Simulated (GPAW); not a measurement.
An input for GPAW 26.7.0 (Li3OBr (Pm-3m)):

```python
import json
import numpy as np
from gpaw.mpi import world
from gpaw.response.g0w0 import G0W0

gw = G0W0('full.gpw',
    filename='gw',
    kpts=[0, 7],
    bands=(6, 10),
    ecut=120,
    nbands=183,
    integrate_gamma='WS',
    ppa=True)
gw.calculate()
res = {mode: {k: v for k, v in r.items() if k != 'sigma_eskwn'}
       for mode, r in gw.all_results.items()}

if world.rank == 0:
    with open('result.json', 'w') as f:
        json.dump(res, f, default=lambda x: x.tolist())
```

```sh
mpirun -n 4 gpaw python run.py
```

The stored states that it reads are on a 4×4×4 mesh. It takes space group Pm-3m (No. 221, cubic). Conventional cell: a = 3.949 Å, b = 3.949 Å, c = 3.949 Å, α = 90.00°, β = 90.00°, γ = 90.00°. Li has 2 O at 1.97 Å and 8 Li at 2.79 Å and 4 Br at 2.79 Å nearest. Br has 12 Li at 2.79 Å nearest. Nearest to O lie 6 Li at 1.97 Å. Farther neighbours and most contacts between anions are not listed.

Question: How long will it take on 4 MPI ranks of Arm Neoverse V2, shared host, and how much memory?

It took 68 s; on shared hardware allow 34 s to 2.3 min. Peak host memory was 1.2 GiB.

The screening grows as filled bands × empty bands × pairs of k points, times the square of the screening basis for the matrix.

[Paths, hosts, dates, memory and timing lines, banners, echoed tables and standing remarks are left out of the program output.]

[Logs are printed without paths, hosts, clocks, repeated set-up lines and the standing remarks that a program may print on its own settings, such as how far it seeks lower states.]

[Runs of the session that timed out or met a known fault of the program may be left out.]

[Hosts, paths, dates, database ids (printed as entryN), source tags and the programs' standing remarks are cut or masked in the printed files.]
